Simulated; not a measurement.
**Carriers in SiC (Moissanite 3C)**

How do electrons and holes move in SiC (Moissanite 3C)? Find the band edges, their curvature and the transport coefficients against doping.

Main program and level: unnamed code; DFT PBE, scalar-relativistic, plane waves, PAW.

### Step 1. The structure

Symmetry: F-43m, No. 216, cubic system. Conventional cell: a = 4.358 Å, b = 4.358 Å, c = 4.358 Å, α = 90.00°, β = 90.00°, γ = 90.00°. Nearest to Si lie 4 C at 1.89 Å. Nearest to C lie 4 Si at 1.89 Å. Farther neighbours are not listed.

Structure file:

```cif
data_structure
_symmetry_space_group_name_H-M 'F-43m'
_symmetry_Int_Tables_number 216
_cell_length_a 4.3580
_cell_length_b 4.3580
_cell_length_c 4.3580
_cell_angle_alpha 90.000
_cell_angle_beta 90.000
_cell_angle_gamma 90.000
_cell_volume 82.77
loop_
_atom_site_label
_atom_site_type_symbol
_atom_site_symmetry_multiplicity
_atom_site_Wyckoff_symbol
_atom_site_fract_x
_atom_site_fract_y
_atom_site_fract_z
_atom_site_occupancy
Si1 Si 4 a 0.00000 0.00000 0.00000 1
C1 C 4 c 0.25000 0.25000 0.25000 1
```

### Step 2. A first look on a coarse mesh

A cheap first run: it tells metal from semiconductor and sets the mesh and the occupations of what follows.

File input.yaml:

```yaml
crystal:
  lattice:
    - [0.0, 2.179, 2.179]
    - [2.179, 0.0, 2.179]
    - [2.179, 2.179, 0.0]
  atoms:
    - { symbol: Si, position: [0.0, 0.0, 0.0] }
    - { symbol: C, position: [0.75, 0.75, 0.75] }
kpoints:
  mp_grid: { grid: [8, 8, 8] }
hamiltonian:
  xc: pbe
scf:
  occupations: { method: gaussian, width: 0.05 }
output:
  forces: true
  stress: true
  eigenvalues: true
```

On the command line:

```
> dft run input.yaml --threads 4 --pin off --max-ram 16384MiB --backend cpu --events-out ev --progress --plain --runs-dir out
```

Numbers of over 12 decimals in the logs are rounded to 6 here.

Output:

```text
Engine: dft, aarch64-unknown-linux-gnu
Pseudopotentials: kind: paw
Pseudopotential: Si, paw, valence charge 4, recommended cutoff 420 eV (normal), Si.paw
Pseudopotential: C, paw, valence charge 4, recommended cutoff 420 eV (normal), C.paw
Functional definition: PBE
  parameter kappa = 0.804
  parameter beta = 0.066725
  exchange = pbe_x(kappa = kappa, mu = beta*pi^2/3)
  correlation = pbe_c(beta = beta)
Crystal: 2 atoms, lattice volume = 20.692 Å³
Basis set: ecut = 420 eV, 411 PW (Γ), exchange–correlation on 48×48×48 points (8 copies of the dense FFT grid, shifted against one another)
Bands: 8, of which v1, the nominal top of the filled ones, is band 4 counted from 1 (3 counted from 0)
Symmetry: 24 space group operations
Space group: F-43m (ITA 216), of the structure as read, at distance tolerance 2.7e-5 Å
k-points: 29 of 512 (time reversal used)
Non-local potential: Si, projectors of the file, l = 0: 2, l = 1: 2, l = 2: 2
Non-local potential: C, projectors of the file, l = 0: 2, l = 1: 2, l = 2: 1
PAW form: soft (Blöchl's): semilocal exchange-correlation on the pseudo side does not see the compensation charge
PAW one-centre angular grid: Si, 110 points (default); XC on 64 Gauss nodes
PAW one-centre angular grid: C, 110 points (default); XC on 64 Gauss nodes
Initial density: superposition of atomic densities (neutral atoms: chi_scale 0, normalization atom), corrected by the library's trained network
Initial wavefunctions: pseudopotential atomic-orbital guess
Functional: x = pbe(κ = 0.804, μ = 0.219515), c = pbe(β = 0.066725)
SCF iter   1: F=—  HF=-887.155856 eV  |F-HF|=—  |Δ(HF+E_count)|=         —  Δρ=2.20e-3  dr2=1.02e-3  ethr=1.77e-3  ⟨swp⟩=5.5  Hψ=1884  notcnv=0
preconditioner: auto → none  [insulator: Δε(μ)=1.336 eV  Ē_g=14.041 eV  σ=0.050 eV  W_gap=1.00  n_scr=0 (ndim 8)  ℏωp=23.1 eV  f_vac=0.000  D(μ)=0.00/eV (n_scr^D=0)  ε∞_Penn≈3.7]
SCF iter   2: F=—  HF=-887.155819 eV  |F-HF|=—  |Δ(HF+E_count)|=   3.70e-5  Δρ=8.25e-4  dr2=8.68e-5  ethr=1.27e-5  ⟨swp⟩=2.1  Hψ=549  notcnv=0
SCF iter   3: F=—  HF=-887.155830 eV  |F-HF|=—  |Δ(HF+E_count)|=   1.12e-5  Δρ=3.58e-4  dr2=6.35e-6  ethr=1.09e-6  ⟨swp⟩=2.6  Hψ=346  notcnv=0
SCF iter   4: F=—  HF=-887.155857 eV  |F-HF|=—  |Δ(HF+E_count)|=   2.65e-5  Δρ=4.01e-5  dr2=2.98e-7  ethr=7.93e-8  ⟨swp⟩=2.2  Hψ=339  notcnv=0
iter 5 did not close the SCF: its close was put off for the readings that it lacked (scf_convergence_deferred on its scf_iter line)
SCF iter   5: F=-887.155857 eV  HF=-887.155857 eV  |F-HF|=1.24e-9  |Δ(HF+E_count)|=   1.20e-7  Δρ=2.97e-6  dr2=1.06e-9  ethr=3.73e-9  ⟨swp⟩=2.2  Hψ=340  notcnv=0
SCF iter   6: F=-887.155857 eV  HF=-887.155857 eV  |F-HF|=4.04e-11  |Δ(HF+E_count)|=   1.93e-9  Δρ=4.15e-7  dr2=2.06e-11  ethr=1.33e-11  ⟨swp⟩=1.6  Hψ=704  notcnv=0
SCF 1 converged in 6 iterations: F = -887.155857 eV  dr2 = 2.06e-11
  greatest PAW one-centre occupation: 0.645 electrons in one spin orbital (limit 2), on the C atom at site 1 (counted from 0), in its partial waves of l = 0
SCF converged after 6 iterations
Free energy (F): -887.155857 eV
Harris-Foulkes:  -887.155857 eV  (|F-HF|=4.04e-11)
Internal energy: -887.155857 eV  (E = F + TS)
E sigma→0 (E₀):  -887.155857 eV
Fermi energy:    10.159922 eV
--- Per-component energies (eV) ---
  E_band       = 28.701197
  E_kinetic    = 135.732771
  E_local      = -104.417977  (includes V_loc(G=0)·N_el)
  E_nonlocal   = 51.846276
  E_hartree    = 32.063245
  E_xc         = -105.503971
  E_vxc        = -109.370898  (∫ρ·V_xc dr)
  E_paw        = -612.092431  (= ΣΔE_a)
  E_vpaw       = -9.215451  (= ΣTr[D̂ρ^β])
  E_aug_tail   = 0.000011  (compensation charges beyond the density's cutoff)
  E_ewald      = -284.783780
  E_smearing   = -0.000000  (= −TS)
  E_closure    = 0.000000  (closes the sum)
  Σ components = -887.155857   (vs F -887.155857, Δ=0.00e0)
--- Forces (eV/Å), atoms counted from 1 ---
  atom   1  Si    -0.00000000     0.00000000    -0.00000000
  atom   2  C      0.00000000    -0.00000000     0.00000000
  max |Σ_I F_I| component: 1.48e-16 eV/Å
--- Stress (GPa, compression-positive) ---
        3.269509      -0.000000      -0.000000
       -0.000000       3.269509       0.000000
       -0.000000       0.000000       3.269509
  P = ⅓ Tr σ = 3.2695 GPa (32.695 kbar)
--- Band table (eV; the first three rows and the last of 29) ---
  k-point 0: bands = ["-5.9237", "9.4806", "9.4806", "9.4806", "15.6941", "16.7894", "16.7894", "16.7894"]
  k-point 1: bands = ["-5.6190", "7.9968", "9.2799", "9.2799", "15.9420", "17.1402", "17.1402", "17.3076"]
  k-point 2: bands = ["-4.7280", "5.1884", "8.8748", "8.8748", "15.4634", "17.3890", "17.3890", "18.8225"]
  k-point 28: bands = ["-0.6739", "2.4574", "4.4934", "4.7956", "14.6883", "18.9174", "18.9356", "19.2514"]
```

It took 0.93 s on 4 threads of Arm Neoverse V1, shared host; peak memory 0.25 GiB; 1.5 s of CPU time.

Reading the cycles: dr2 is the Hartree energy of the density residual (eV), the measure of convergence; HF is the Harris–Foulkes estimate of the energy, which meets the free energy F at convergence.

Numbers from this step:

| Item | Value |
| --- | --- |
| free energy | -887.1559 eV |
| pressure | 3.270 GPa |
| energy per atom | -443.5779 eV |
| volume per atom | 10.35 Å³/atom |
| VBM k | 0, 0, 0 |
| CBM k | 0, -0.5, -0.5 |
| gap on the ground-state mesh | 1.359 eV |
| direct gap on the ground-state mesh | 4.545 eV |

The cell starts compressed (3.3 GPa), and the mesh shows a gap of 1.36 eV.

### Step 3. Run at the given cell

The cell keeps its given size, so that the results do not carry the functional's error in volume. Symmetry or small forces leave the ions in place.

input.yaml, the sections that differ from step 2:

```yaml
kpoints:
  mp_grid: { grid: [10, 10, 10] }
scf:
  occupations: { method: gaussian, width: 0.02 }
output:
  forces: true
  stress: true
  eigenvalues: true
  populations: true
  write_density: true
  write_potential: true
  elf: true
  volumetric_format: npy
# crystal, hamiltonian: as in step 2
```

Output:

```text
[...]
Crystal: 2 atoms, lattice volume = 20.692 Å³
Basis set: ecut = 420 eV, 411 PW (Γ), exchange–correlation on 48×48×48 points (8 copies of the dense FFT grid, shifted against one another)
Bands: 8, of which v1, the nominal top of the filled ones, is band 4 counted from 1 (3 counted from 0)
Symmetry: 24 space group operations
[...]
k-points: 47 of 1000 (time reversal used)
[...]
SCF iter   1: F=—  HF=-887.156967 eV  |F-HF|=—  |Δ(HF+E_count)|=         —  Δρ=2.26e-3  dr2=1.09e-3  ethr=1.77e-3  ⟨swp⟩=6.1  Hψ=3156  notcnv=0
[...]
SCF iter   6: F=-887.156988 eV  HF=-887.156988 eV  |F-HF|=3.23e-11  |Δ(HF+E_count)|=   1.84e-9  Δρ=3.24e-7  dr2=9.50e-12  ethr=9.42e-12  ⟨swp⟩=4.4  Hψ=1683  notcnv=0
SCF 1 converged in 6 iterations: F = -887.156988 eV  dr2 = 9.50e-12
[...]
SCF converged after 6 iterations
Free energy (F): -887.156988 eV
[...]
Internal energy: -887.156988 eV  (E = F + TS)
E sigma→0 (E₀):  -887.156988 eV
Fermi energy:    10.159343 eV
[...]
--- Stress (GPa, compression-positive) ---
        3.270198      -0.000000      -0.000000
        0.000000       3.270198       0.000000
       -0.000000       0.000000       3.270198
  P = ⅓ Tr σ = 3.2702 GPa (32.702 kbar)
--- Band table (eV; the first three rows and the last of 47) ---
[...]
--- Löwdin populations: 2 sites ---
  site symbol       q [e]
     0     Si      2.9459
     1      C      4.9773
  spilling = 0.009598 (of n_electrons = 8.000000)
```

Elapsed: 0.58 s, on 4 threads; peak memory 0.26 GiB; 1.8 s of CPU time.

This step gave:

```yaml
free_energy: -887.1570 eV
energy_per_atom: -443.5785 eV
direct_gap_on_the_ground_state_mesh: 4.546 eV
```

Valence density in the ac plane of a cell with a along [110], b along [-110] and c along [001] of the cube at fractional y = 0.000, with atoms of Si and C within 0.2 Å of it. It is the smooth field of the valence electrons, not physical close to the nuclei.

Ten even steps from '_' (0.1 e/Å³) to '@' (1.8 e/Å³), each cell a mean:
```
__......__....______....____....__
....__________........________....
..____________......____________..
__________________________________
__________________________________
______....______________....______
____..::--::..________::----..____
____::**%%**::______..==####==..__
..::==%%@@%%==......--**@@@@**::..
..--++@@@@%%++::..::==##@@@@##==::
..::==++**++==::....--++****++--..
__..::::::::::..____::::::::::::__
```
Columns run along a (6.2 Å), rows up along c (4.4 Å), edges of the conventional cell, whose origin can differ from the input's. Atoms in or near the plane, at fractional coordinates: Si at (0.50, 0.00), Si at (0.00, 0.00), C at (0.75, 0.25), C at (0.25, 0.25).

ELF in the ac plane of a cell with a along [110], b along [-110] and c along [001] of the cube at fractional y = 0.000, with atoms of Si and C within 0.2 Å of it. It is the smooth field of the valence electrons, not physical close to the nuclei.

Ten even steps from '_' (0.02) to '@' (0.90), each cell a mean:
```
::..--==--==--..::..::==--====::..
----::..__..::------::::....::::--
----..______..------::..____..::--
....__________........________....
______......____________....______
____..==++==..________--++++--____
__..==##%%##==..____--**%%%%**::__
..--**##**##**--..::++##****##++::
--**%%==..++%%**--==####::::####==
==%%@@**--##@@%%==**@@%%====%%@@**
::##@@@@##@@@@##::++@@@@%%%%@@@@==
--==%%%%##%%%%==--::**%%####%%**::
```
Columns run along a (6.2 Å), rows up along c (4.4 Å), edges of the conventional cell, whose origin can differ from the input's. Atoms in or near the plane, at fractional coordinates: Si at (0.50, 0.00), Si at (0.00, 0.00), C at (0.75, 0.25), C at (0.25, 0.25).

Electrostatic potential energy in the ac plane of a cell with a along [110], b along [-110] and c along [001] of the cube at fractional y = 0.000, with atoms of Si and C within 0.2 Å of it. With pseudopotentials it is smooth inside the atoms' cores, unlike the true potential.

Values in eV, 7 rows by 16 columns, each cell a mean:
```
-42 -25   0   9  10   5 -13 -37 -42 -25   0   9  10   5 -13 -37
  2   5   9  11  11  10   7   3   2   5   9  11  11  10   7   3
 12  12  12  11  11  12  12  12  12  12  12  11  11  12  12  12
 13  13  11   9   9  11  12  13  13  13  11   9   9  11  12  13
 11  11   2 -28 -36 -10   9  11  11  11   2 -28 -36 -10   9  11
 -8   0  -4 -39 -47 -18   2  -5  -8   0  -4 -39 -47 -18   2  -5
-50 -31  -2   4   4   3 -18 -45 -50 -31  -2   4   4   3 -18 -45
```
Columns run along a (6.2 Å; values clipped at the 3rd and 97th percentile), rows up along c (4.4 Å), edges of the conventional cell, whose origin can differ from the input's. Atoms in or near the plane, at fractional coordinates: Si at (0.50, 0.00), Si at (0.00, 0.00), C at (0.75, 0.25), C at (0.25, 0.25).

### Step 4. Band mesh and path

Transport needs the bands over the whole zone. They are solved at fixed density on 20×20×20 points, with empty bands.

input.yaml, the sections that differ from step 3:

```yaml
kpoints:
  mp_grid: { grid: [10, 10, 10] }
  band_path:
    path:
      - [[0.0, 0.0, 0.0], [-0.5, -0.5, 0.0], [-0.375, -0.375, 0.25]]
      - [[-0.375, 0.0, 0.375], [0.0, 0.0, 0.0], [0.0, 0.0, 0.5], [-0.5, -0.25, 0.25], [-0.5, -0.5, 0.0]]
    npoints: 8
scf:
  occupations: { method: gaussian, width: 0.01 }
  n_extra_bands: 8
output:
  eigenvalues: true
  boltztrap: { nscf_kmesh: [20, 20, 20] }
checkpoint:
  read: start.run
  write: ck
  compress: false
  write_wavefunctions: false
  write_every: 100000
# crystal, hamiltonian: as in step 3
```

Output:

```text
Warning: checkpoint.read: basis.xc_grid differs: saved 2, current 1 (points along each axis for each point of the dense box; where the key is left out runs that use forces, runs that use the stress, dielectric runs by a finite field, finite-displacement phonons, runs of phonons.displacement_patterns under a GGA or a meta-GGA, phonons by method: dfpt, dielectric runs by the response, runs on support functions, runs on [...]
[...]
Crystal: 2 atoms, lattice volume = 20.692 Å³
Basis set: ecut = 420 eV, 411 PW (Γ)
Bands: 12, of which v1, the nominal top of the filled ones, is band 4 counted from 1 (3 counted from 0)
Symmetry: 24 space group operations
[...]
k-points: 47 of 1000 (time reversal used)
[...]
iter 1 solved again at ethr=1.25e-7 eV; its pass at ethr=3.10e-3 eV (dr2=9.97e-6 eV) is discarded
SCF iter   1: F=—  HF=-887.156991 eV  |F-HF|=—  |Δ(HF+E_count)|=         —  Δρ=7.19e-7  dr2=6.70e-11  ethr=1.25e-7  ⟨swp⟩=3.1  Hψ=5553  notcnv=0
eigensolver tolerance schedule: the retry pair's looser diagonalisation over-reported the residual by 148712.54 of it (diagonalisation noise at an unbounded share of the residual, at the tolerance the schedule requests for it); recorded, not acted on — ethr = c·dr2/N_el stays at c = 1.0e-1
[...]
SCF iter   2: F=-887.156991 eV  HF=-887.156991 eV  |F-HF|=8.19e-12  |Δ(HF+E_count)|=  8.55e-10  Δρ=3.01e-7  dr2=9.26e-12  ethr=1.00e-12  ⟨swp⟩=3.9  Hψ=1648  notcnv=0
SCF 1 converged in 2 iterations: F = -887.156991 eV  dr2 = 9.26e-12
[...]
NSCF: frozen V_eff on 50 k-points
[...]
SCF converged after 2 iterations
Free energy (F): -887.156991 eV
[...]
Internal energy: -887.156991 eV  (E = F + TS)
E sigma→0 (E₀):  -887.156991 eV
Fermi energy:    10.159334 eV
[...]
--- Band table (eV; the first three rows and the last of 47) ---
  k-point 0: bands = [-5.9243, 9.4796, 9.4796, 9.4796, 15.6933, 16.7893, 16.7893, 16.7893, ... 4 higher]
  k-point 1: bands = [-5.7289, 8.4712, 9.3460, 9.3460, 15.9607, 17.0320, 17.0320, 17.0581, ... 4 higher]
  k-point 2: bands = [-5.1514, 6.3515, 9.0392, 9.0392, 15.6774, 17.3902, 17.3902, 18.2526, ... 4 higher]
  k-point 46: bands = [-0.6988, 2.3441, 4.6856, 4.9084, 14.1642, 17.5362, 19.5053, 20.6798, ... 4 higher]
```

It took 1.8 s on 4 threads; peak memory 0.27 GiB.

Electronic bands along the path, in eV, zero at the Fermi level of the run; v1 is the highest filled band, c1 the lowest empty one:

```csv
point,v3,v2,v1,c1,c2
Γ,-0.68,-0.68,-0.68,5.53,6.63
halfway,-4.03,-2.61,-2.61,3.38,5.66
X,-8.48,-3.87,-3.87,0.68,3.65
halfway,-8.32,-4.90,-3.71,1.42,4.63
U,-7.95,-6.22,-3.27,2.43,7.09
jump to K,-7.95,-6.22,-3.27,2.43,7.09
halfway,-5.16,-3.60,-1.22,6.09,7.15
Γ,-0.68,-0.68,-0.68,5.53,6.63
halfway,-4.97,-1.28,-1.28,5.30,7.23
L,-9.21,-1.73,-1.73,4.75,6.55
halfway,-8.51,-4.39,-2.94,4.57,6.59
W,-7.70,-5.67,-5.36,4.53,8.76
halfway,-8.17,-4.75,-4.72,2.38,5.33
X,-8.48,-3.87,-3.87,0.68,3.65
```

The electronic bands as a text plot (rows in eV, shown from -8.7 to 3.6 only):

```
    3.4 |     ++     +     +
    2.9 |
    2.4 |       ++       ++                                  +
    1.8 |               +                                     +
    1.3 |         +    +                                       +
    0.8 |          ++++                                         +
    0.3 |
   -0.2 |
   -0.7 |**                      **********
   -1.2 | ***                   *    *  *  ****
   -1.7 |  ***                **   **          *****
   -2.3 |                   **   ****    **         **
   -2.8 |    ***           *                        * *
   -3.3 |       ***      **                *         *
   -3.8 |     **   ******       ***                    *        *
   -4.3 |             *                               * *     **
   -4.8 |              *      **            *            *   *
   -5.3 |       **      *       *                      *  ***
   -5.9 |                *  **                          ***
   -6.4 |         *       **  **             **
   -6.9 |
   -7.4 |                   **
   -7.9 |          **    ***                   *       ******
   -8.4 |            ****                             *      ****
         Γ           X  U|K            Γ         L        W     X
```

On this path the gap is indirect, 1.36 eV, with the valence top at Γ and the conduction bottom at X. The least direct gap is 4.55 eV.

### Step 5. Curvature at the band edges

The curvature is taken from levels at small steps around each extremum, in 13 directions and at two step lengths.

input.yaml, the sections that differ from step 4:

```yaml
kpoints:
  mp_grid: { grid: [10, 10, 10] }
output:
  eigenvalues: true
  eigenstates:
    kpoints:
      - [0.0, -0.5, -0.5]
      - [0.0, -0.497225611, -0.497225611]
      - [0.002774389, -0.5, -0.497225611]
      - [0.002774389, -0.497225611, -0.5]
      - [0.001961789, -0.498038211, -0.496076421]
      - [-0.001961789, -0.498038211, -0.5]
      - [0.001961789, -0.496076421, -0.498038211]
      - [-0.001961789, -0.5, -0.498038211]
      [... 98 more points cut here ...]
# crystal, hamiltonian, scf, checkpoint: as in step 4
```

Output:

```text
[...]
Crystal: 2 atoms, lattice volume = 20.692 Å³
Basis set: ecut = 420 eV, 411 PW (Γ)
Bands: 12, of which v1, the nominal top of the filled ones, is band 4 counted from 1 (3 counted from 0)
Symmetry: 24 space group operations
[...]
k-points: 47 of 1000 (time reversal used)
[...]
SCF iter   2: F=-887.156991 eV  HF=-887.156991 eV  |F-HF|=8.19e-12  |Δ(HF+E_count)|=  8.55e-10  Δρ=3.01e-7  dr2=9.26e-12  ethr=1.00e-12  ⟨swp⟩=3.9  Hψ=1648  notcnv=0
SCF 1 converged in 2 iterations: F = -887.156991 eV  dr2 = 9.26e-12
[...]
SCF converged after 2 iterations
Free energy (F): -887.156991 eV
[...]
Internal energy: -887.156991 eV  (E = F + TS)
E sigma→0 (E₀):  -887.156991 eV
Fermi energy:    10.159334 eV
[...]
--- Band table (eV; the first three rows and the last of 47) ---
  k-point 0: bands = [-5.9243, 9.4796, 9.4796, 9.4796, 15.6933, 16.7893, 16.7893, 16.7893, ... 4 higher]
  k-point 1: bands = [-5.7289, 8.4712, 9.3460, 9.3460, 15.9607, 17.0320, 17.0320, 17.0581, ... 4 higher]
  k-point 2: bands = [-5.1514, 6.3515, 9.0392, 9.0392, 15.6774, 17.3902, 17.3902, 18.2526, ... 4 higher]
  k-point 46: bands = [-0.6988, 2.3441, 4.6856, 4.9084, 14.1642, 17.5362, 19.5053, 20.6798, ... 4 higher]
```

Wall time 1.1 s (4 threads); peak memory 0.26 GiB.

Numbers from this step:

```
gap                             : 1.359 eV
least direct gap at the extrema : 4.546 eV
```

Principal masses from central differences at 0.008 and 0.03 1/Å; none where several bands meet, where no mass tensor could be fitted or where the gap at the point is too small for a parabola. Band extrema:

| band | point | k1 | k2 | k3 | valleys in the zone | degeneracy | E - E_VBM (eV) | direct gap there (eV) | m1 (m_e) | m2 (m_e) | m3 (m_e) | DOS mass of one valley (m_e) | conductivity mass (m_e) | non-parabolicity (1/eV) |
| --- | --- | --- | --- | --- | --- | --- | --- | --- | --- | --- | --- | --- | --- | --- |
| conduction | X | 0 | -0.5 | -0.5 | 3 | 1 | 1.359 | 4.546 | 0.218 | 0.218 | 0.631 | 0.311 | 0.279 | - |
| valence | Γ | 0 | 0 | 0 | 1 | 3 | 0 | 6.214 | - | - | - | - | - | - |

Cartesian directions of the cell. Directional masses, by row:

```
      band  point  branch from the edge  offset from the edge (eV)  m along 100 (m_e)  m along 010 (m_e)  m along 001 (m_e)  m along 110 (m_e)  m along 101 (m_e)  m along 011 (m_e)  m along 111 (m_e)
conduction      X                     1                          0              0.665              0.216              0.216              0.319              0.319              0.222              0.281
   valence      Γ                     1                          0              0.595              0.595              0.595               14.8               14.8               14.8               1.65
   valence      Γ                     2                          0              0.595              0.595              0.595              0.595              0.595              0.595               1.65
   valence      Γ                     3                          0              0.368              0.368              0.368              0.231              0.231              0.231              0.205
```

The band alignment (eV, zero at the valence-band maximum):

|  | energy (eV) |
| --- | --- |
| conduction X | 1.36 |
| valence Γ | 0.00 |
| valence Γ | 0.00 |
| valence Γ | 0.00 |

The refined gap is 1.359 eV, within a few meV of the value on the ground-state mesh. The valence top is threefold here, which spin–orbit coupling would split.

(Continued in part 2 of 2.)

[Launcher and loader lines and one remark on files are left out of these logs.]

[Logs are printed without paths, hosts, clocks, repeated set-up lines and the standing remarks that a program may print on its own settings, such as how far it seeks lower states.]

[Hosts, paths, dates, database ids (printed as entryN), source tags and the programs' standing remarks are cut or masked in the printed files.]
